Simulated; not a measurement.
## How little is enough? Convergence of the optics of NaH

Numerical settings are varied one series at a time, to find where the response of NaH stops changing and what that costs.

Calculated with an electronic-structure code; DFT, PBE, plane-wave PAW, default files, scalar-relativistic, independent-particle optical response without local fields.

## (1) The starting structure

The structure is cubic, space group Fm-3m (No. 225). Conventional cell: a = 4.880 Å, b = 4.880 Å, c = 4.880 Å, α = 90.00°, β = 90.00°, γ = 90.00°. Nearest to Na lie 6 H at 2.44 Å. Nearest to H lie 6 Na at 2.44 Å. Farther neighbours are not listed.

As a file:

```cif
data_structure
_symmetry_space_group_name_H-M 'Fm-3m'
_symmetry_Int_Tables_number 225
_cell_length_a 4.8800
_cell_length_b 4.8800
_cell_length_c 4.8800
_cell_angle_alpha 90.000
_cell_angle_beta 90.000
_cell_angle_gamma 90.000
_cell_volume 116.21
loop_
_atom_site_label
_atom_site_type_symbol
_atom_site_symmetry_multiplicity
_atom_site_Wyckoff_symbol
_atom_site_fract_x
_atom_site_fract_y
_atom_site_fract_z
_atom_site_occupancy
Na1 Na 4 a 0.00000 0.00000 0.00000 1
H1 H 4 b 0.50000 0.00000 0.00000 1
```

## (2) Ground state and bands

The self-consistent density comes first; it also tells whether there is a gap, which decides the occupations and the need for a Drude term.

input.yaml reads:

```yaml
crystal:
  lattice:
    - [0.0, 2.44, 2.44]
    - [2.44, 0.0, 2.44]
    - [2.44, 2.44, 0.0]
  atoms:
    - { symbol: Na, position: [0.0, 0.0, 0.0] }
    - { symbol: H, position: [0.5, 0.5, 0.5] }
kpoints:
  mp_grid: { grid: [8, 8, 8] }
  band_path:
    path:
      - [[0.0, 0.0, 0.0], [0.5, 0.0, 0.5], [0.5, 0.25, 0.75], [0.375, 0.375, 0.75], [0.0, 0.0, 0.0], [0.5, 0.5, 0.5], [0.625, 0.25, 0.625], [0.5, 0.25, 0.75], [0.5, 0.5, 0.5], [0.375, 0.375, 0.75]]
      - [[0.625, 0.25, 0.625], [0.5, 0.0, 0.5]]
    npoints: 5
scf:
  occupations: { method: fermi_dirac, width: 0.05 }
  n_extra_bands: 6
hamiltonian:
  xc: pbe
  pseudopotentials: { kind: paw }
output:
  forces: true
  stress: true
  populations: true
  write_bands: true
```

On the command line:

```
$ dft run input.yaml --threads 4 --pin off --max-ram 8192MiB --backend cpu --events-out ev --progress --plain --runs-dir out
```

The program printed:

```text
[...]
Crystal: 2 atoms, lattice volume = 29.054 Å³
Basis set: ecut = 420 eV, 537 PW (Γ), exchange–correlation on 48×48×48 points (8 copies of the dense FFT grid, shifted against one another)
Bands: 11, of which v1, the nominal top of the filled ones, is band 5 counted from 1 (4 counted from 0)
[...]
Space group: Fm-3m (ITA 225), of the structure as read, at distance tolerance 3.1e-5 Å
k-points: 29 of 512
[...]
preconditioner: auto → none  [insulator: Δε(μ)=3.703 eV  Ē_g=13.402 eV  σ=0.050 eV  W_gap=1.00  n_scr=8 (ndim 8)  ℏωp=9.7 eV  f_vac=0.000  D(μ)=0.00/eV (n_scr^D=0)  ε∞_Penn≈1.5]
[...]
SCF 1 converged in 6 iterations: F = -1502.678773 eV  dr2 = 1.91e-9
[...]
SCF converged after 6 iterations
Free energy (F): -1502.678773 eV
[...]
Fermi energy:    2.560496 eV
[...]
```

Run time: 0.41 s. Hardware: 4 threads of Arm Neoverse V1, shared host; peak memory 0.26 GiB; 1.2 s of CPU time.

There is a gap, 3.71 eV on the path, so no carriers' term is needed. The cell is left with a pressure of -0.7 GPa, as it stands unrelaxed at this level.

## (3) Spectrum

The spectrum is a sum over vertical transitions between filled and empty bands at the fixed density, so many empty bands are needed.

input.yaml, the sections that differ from step 2:

```yaml
kpoints:
  mp_grid: { grid: [8, 8, 8] }
scf:
  occupations: { method: fixed }
output:
  optics:
    e_range: [0, 15]
    de: 0.05
    sigma: 0.15
    nscf_kmesh: { grid: [12, 12, 12] }
    bands: { spectra_wanted_up_to: 15 }
# crystal, hamiltonian: as in step 2
```

The program printed:

```text
[...]
Crystal: 2 atoms, lattice volume = 29.054 Å³
Basis set: ecut = 420 eV, 537 PW (Γ)
Bands: 9, of which v1, the nominal top of the filled ones, is band 5 counted from 1 (4 counted from 0)
[...]
k-points: 29 of 512
[...]
SCF 1 converged in 8 iterations: F = -1502.678791 eV  dr2 = 5.49e-13
[...]
SCF converged after 8 iterations
Free energy (F): -1502.678791 eV
[...]
Fermi energy:    0.679020 eV
[...]
(head of the table of spectra)
# eps_inf(xx yy zz) = 3.169910 3.169910 3.169910
# eps_inf_bands = all
# eps_inf_summed_bands(xx yy zz) = 3.127952 3.127952 3.127952
# eps_inf_completed(xx yy zz) = 3.169910 3.169910 3.169910
# k_sum = mesh_cells
# eps2_relative_error = 0.0010
# eps_inf_relative_error = 0.0038
# f_sum_n_eff(xx yy zz) = 3.275435 3.275435 3.275435 of n_electrons = 10.000000
# f_sum_n_eff_momentum_only(xx yy zz) = 2.440283 2.440283 2.440283
# n_bands = 15
# n_bands_set_by = photon_energy
# valid_up_to_ev = 22.661536
# evaluated_top_ev = 80.500000
# all_electron_strengths = true
# band_completion = completed
# lanczos_steps = 6
# wanted_up_to_ev = 15.000000
# change_inside_cells = 0.0001 (estimated)
```

It took 2.3 s on 4 threads; peak memory 0.46 GiB.

The Im ε, any direction by photon energy; read off at these points:

| photon energy (eV) | Im ε, any direction |
| --- | --- |
| 4.00 | 0 |
| 4.50 | 0.789 |
| 5.00 | 9.17 |
| 5.35 | 12.5 |
| 5.50 | 11.0 |
| 6.00 | 4.10 |
| 6.50 | 2.99 |
| 7.00 | 2.12 |
| 7.50 | 1.49 |
| 8.00 | 1.05 |
| 8.50 | 0.926 |
| 9.00 | 0.792 |
| 9.50 | 0.671 |
| 10.00 | 0.576 |
| 10.50 | 0.524 |
| 11.00 | 0.466 |
| 11.50 | 0.380 |
| 12.00 | 0.323 |
| 12.50 | 0.282 |
| 13.00 | 0.251 |
| 13.50 | 0.227 |
| 14.00 | 0.211 |
| 14.50 | 0.204 |
| 15.00 | 0.157 |

The Im ε, any direction has its highest peak at 5.35 eV. 

## (4) K-mesh of the sum at mesh points

A plain sum over mesh points converges slowly, because sharp features of the joint density of states are sampled at few places.

input.yaml, as its differences from that of step 3:

```diff
@@ -20,3 +20,4 @@
     sigma: 0.15
-    nscf_kmesh: { grid: [12, 12, 12] }
+    nscf_kmesh: { grid: [5, 5, 5] }
+    kdotp_interpolation: "off"
     bands: { spectra_wanted_up_to: 15 }
```

The other runs of the series differ from it in this setting alone.

```csv
k-mesh of the sum at mesh points,"electronic dielectric constant ε∞, mean over x, y and z (by symmetry where fewer were run)",against the last (%),curve against the last (%),time,memory (GiB)
5×5×5,3.178,+0.26,95.3,1 s,0.25
6×6×6,3.168,-0.06,53.2,1.1 s,0.26
8×8×8,3.17,+0.00,35.5,1.2 s,0.26
12×12×12,3.17,+0.00,19.0,1.6 s,0.28
15×15×15,3.17,+0.00,11.0,2.1 s,0.3
21×21×21,3.17,+0.00,0.0,3.7 s,0.38
```

The curve's departure is the area between Im ε of a run and of the last, over the area under the last, as far as both reach. Times are for 4 threads of Arm Neoverse V1, shared host.

The Im ε has structure finer than the step of the table below, so its rows give means over 0.5 eV, whole bins alone (the curve runs from 0 to 15 eV). Peaks (eV: height): 5×5×5 5.05: 27.8, 5.75: 17.6, 7.10: 10.8; 12×12×12 5.45: 12.9, 6.60: 4.53; 21×21×21 5.35: 12.6.

The runs together. Table of Im ε by photon energy; means over each step:

```
photon energy (eV)    5×5×5  12×12×12  21×21×21
               4.0        0    4.1e-4    2.5e-4
               4.5   0.0541      1.58      1.53
               5.0     15.0      8.95      8.96
               5.5     5.55      10.7      10.5
               6.0     5.40      4.46      4.60
               6.5   0.0418      3.33      2.97
               7.0     6.15      1.43      2.16
               7.5    0.624      2.01      1.48
               8.0    0.281     0.922      1.03
               8.5     1.72     0.792     0.937
               9.0  0.00434     0.889     0.786
               9.5     1.11     0.657     0.662
              10.0    0.198     0.480     0.613
              10.5    0.538     0.630     0.471
              11.0    0.785     0.389     0.514
              11.5    0.408     0.414     0.367
              12.0   8.6e-4     0.375     0.325
              12.5    0.323     0.205     0.278
              13.0    0.663     0.352     0.272
              13.5   0.0820     0.124     0.220
              14.0  0.00379     0.307     0.199
              14.5    0.287     0.137     0.206
```

Even the cheapest run, 5×5×5, lies within 1 % of the last. The curve still moves by 11 % between the last two runs.

## (5) K-mesh with k·p interpolation

Interpolation inside the mesh's cells should converge on much coarser meshes.

input.yaml, as its differences from that of step 4:

```diff
@@ -20,4 +20,3 @@
     sigma: 0.15
-    nscf_kmesh: { grid: [5, 5, 5] }
-    kdotp_interpolation: "off"
+    nscf_kmesh: { grid: [6, 6, 6] }
     bands: { spectra_wanted_up_to: 15 }
```

The other runs of the series differ from it in this setting alone.

```
k-mesh with k·p interpolation  electronic dielectric constant ε∞, mean over x, y and z (by symmetry where fewer were run)  against the last (%)  main peak (eV)  curve against the last (%)   time  memory (GiB)
                        6×6×6                                                                                        3.17                 +0.01            5.34                         0.1  1.3 s          0.41
                        8×8×8                                                                                        3.17                 +0.01            5.34                         0.1  1.6 s          0.42
                     12×12×12                                                                                        3.17                 +0.00            5.34                         0.0  2.3 s          0.46
                     16×16×16                                                                                        3.17                 +0.00            5.34                         0.0  3.7 s          0.51
```

Times are for 4 threads of Arm Neoverse V1, shared host.

The runs together. Im ε against photon energy; read off at these points:

| photon energy (eV) | 6×6×6 | 12×12×12 | 16×16×16 |
| --- | --- | --- | --- |
| 4.00 | 0 | 0 | 0 |
| 4.50 | 0.784 | 0.789 | 0.792 |
| 5.00 | 9.17 | 9.17 | 9.17 |
| 5.35 | 12.5 | 12.5 | 12.5 |
| 5.50 | 11.0 | 11.0 | 11.0 |
| 6.00 | 4.11 | 4.10 | 4.09 |
| 6.50 | 2.99 | 2.99 | 2.99 |
| 7.00 | 2.12 | 2.12 | 2.12 |
| 7.50 | 1.49 | 1.49 | 1.49 |
| 8.00 | 1.05 | 1.05 | 1.05 |
| 8.50 | 0.926 | 0.926 | 0.926 |
| 9.00 | 0.791 | 0.792 | 0.792 |
| 9.50 | 0.670 | 0.671 | 0.670 |
| 10.00 | 0.576 | 0.576 | 0.575 |
| 10.50 | 0.521 | 0.524 | 0.524 |
| 11.00 | 0.465 | 0.466 | 0.466 |
| 11.50 | 0.380 | 0.380 | 0.381 |
| 12.00 | 0.325 | 0.323 | 0.323 |
| 12.50 | 0.282 | 0.282 | 0.282 |
| 13.00 | 0.251 | 0.251 | 0.251 |
| 13.50 | 0.226 | 0.227 | 0.227 |
| 14.00 | 0.211 | 0.211 | 0.211 |
| 14.50 | 0.204 | 0.204 | 0.204 |
| 15.00 | 0.158 | 0.157 | 0.157 |

Even the cheapest run, 6×6×6, lies within 1 % of the last. The whole curve is within 5 % from 6×6×6 on.

## (6) Number of bands

Each empty band adds transitions at higher energy and a little to the static response.

input.yaml, as its differences from that of step 5:

```diff
@@ -20,3 +20,3 @@
     sigma: 0.15
-    nscf_kmesh: { grid: [6, 6, 6] }
-    bands: { spectra_wanted_up_to: 15 }
+    nscf_kmesh: { grid: [12, 12, 12] }
+    bands: { spectra_wanted_up_to: 6 }
```

The other runs of the series differ from it in this setting alone.

```csv
number of bands,ε∞ from the summed bands alone,against the last (%),main peak (eV),time,memory (GiB)
9 bands,3.085,-2.26,5.34,1.9 s,0.41
12 bands,3.112,-1.42,5.34,2.2 s,0.45
15 bands,3.128,-0.91,5.34,2.3 s,0.46
23 bands,3.145,-0.38,5.34,2.7 s,0.51
35 bands,3.157,+0.00,5.34,3.5 s,0.55
```

Times are for 4 threads of Arm Neoverse V1, shared host.

The runs together. Im ε, 9 bands = 15 bands = 35 bands against photon energy; read off at these points:

photon energy (eV), Im ε, 9 bands = 15 bands = 35 bands and a bar:
```
     4.20        0.0 
     4.40        0.2 
     4.60        2.3 #####
     4.80        6.3 ###############
     5.00        9.2 ######################
     5.20       11.4 ###########################
     5.35       12.5 ##############################
     5.40       12.2 #############################
     5.60        9.4 #######################
     5.80        6.3 ###############
     6.00        4.1 ##########
     6.20        3.6 #########
     6.40        3.2 ########
     6.60        2.8 #######
     6.80        2.4 ######
```

From 15 bands on, the result stays within 1 % of the last run, at 66 % of its time. With the program's estimate for the higher bands added, the runs give 3.170 to 3.171, so the estimate removes most of this error.

## (7) Basis size

The basis has to describe filled and empty states alike.

input.yaml, as its differences from that of step 6:

```diff
@@ -15,2 +15,4 @@
   pseudopotentials: { kind: paw }
+basis:
+  ecutwfc: 230.0
 output:
@@ -21,2 +23,2 @@
     nscf_kmesh: { grid: [12, 12, 12] }
-    bands: { spectra_wanted_up_to: 6 }
+    bands: { spectra_wanted_up_to: 15 }
```

The other runs of the series differ from it in this setting alone.

| basis size | electronic dielectric constant ε∞, mean over x, y and z (by symmetry where fewer were run) | against the last (%) | main peak (eV) | curve against the last (%) | time | memory (GiB) |
| --- | --- | --- | --- | --- | --- | --- |
| 230 eV | 3.185 | +0.49 | 5.32 | 3.2 | 1.8 s | 0.45 |
| 290 eV | 3.171 | +0.05 | 5.34 | 0.4 | 1.9 s | 0.46 |
| 360 eV | 3.17 | +0.02 | 5.34 | 0.1 | 2.2 s | 0.46 |
| 420 eV | 3.17 | +0.01 | 5.34 | 0.1 | 2.3 s | 0.46 |
| 520 eV | 3.17 | +0.00 | 5.34 | 0.0 | 2.8 s | 0.48 |
| 670 eV | 3.17 | +0.00 | 5.34 | 0.0 | 3.2 s | 0.5 |

Times are for 4 threads of Arm Neoverse V1, shared host.

Even the cheapest run, 230 eV, lies within 1 % of the last. The whole curve is within 5 % from 230 eV on.

## (8) K-mesh of the static perturbation run

This series holds local fields and the functional's kernel, unlike the sums above. Perturbation theory needs no empty bands, but the field response converges with the mesh more slowly than the energy.

input.yaml, the sections that differ from step 7:

```yaml
kpoints:
  mp_grid: { grid: [5, 5, 5] }
dielectric:
  field_mesh: kpoints
# crystal, scf, hamiltonian: as in step 7
# basis: removed
# output: removed
```

The other runs of the series differ from it in this setting alone.

```
k-mesh of the static perturbation run  electronic dielectric constant ε∞, mean over x, y and z (by symmetry where fewer were run)  against the last (%)    time  memory (GiB)
                                5×5×5                                                                                       3.072                 -1.51  0.54 s          0.27
                                6×6×6                                                                                       3.099                 -0.66   0.7 s          0.28
                                8×8×8                                                                                       3.115                 -0.14   1.1 s          0.28
                             11×11×11                                                                                       3.119                 +0.00   2.1 s          0.33
```

Times are for 4 threads of Arm Neoverse V1, shared host.

From 6×6×6 on, the result stays within 1 % of the last run, at 33 % of its time.

## (9) Summary of results

| Property | Result |
| --- | --- |
| k-mesh of the sum at mesh points | 5×5×5 (3.178, 1 s) |
| k-mesh with k·p interpolation | 6×6×6 (3.170, 1.3 s) |
| number of bands | 15 bands (3.128, 2.3 s) |
| basis size | 230 eV (3.185, 1.8 s) |
| k-mesh of the static perturbation run | 6×6×6 (3.099, 0.7 s) |

What this shows: Settings that hold the static response within 1 %: number of bands (summed bands alone): 15 bands; k-mesh of the static perturbation run: 6×6×6; basis size: 230 eV; k-mesh of the sum at mesh points: 5×5×5; k-mesh with k·p interpolation: 6×6×6. The static response is most sensitive to the number of bands (summed bands alone), where the cheapest run is off by 2.3 %. For the whole curve within 5 %: k-mesh with k·p interpolation: 6×6×6; basis size: 230 eV. Converging each setting alone doesn't prove that they hold together. Convergence concerns the numerics only. In the base spectrum excitons and phonon-assisted transitions are missing, and so are local fields; PBE gaps are as a rule too small, which pulls the onset down and ε∞ up. In the base run ε includes the program's bounded estimate of what the bands above those summed add.

[Logs are printed without paths, hosts, clocks, repeated set-up lines and the standing remarks that a program may print on its own settings, such as how far it seeks lower states.]

[Hosts, paths, dates, database ids (printed as entryN), source tags and the programs' standing remarks are cut or masked in the printed files.]
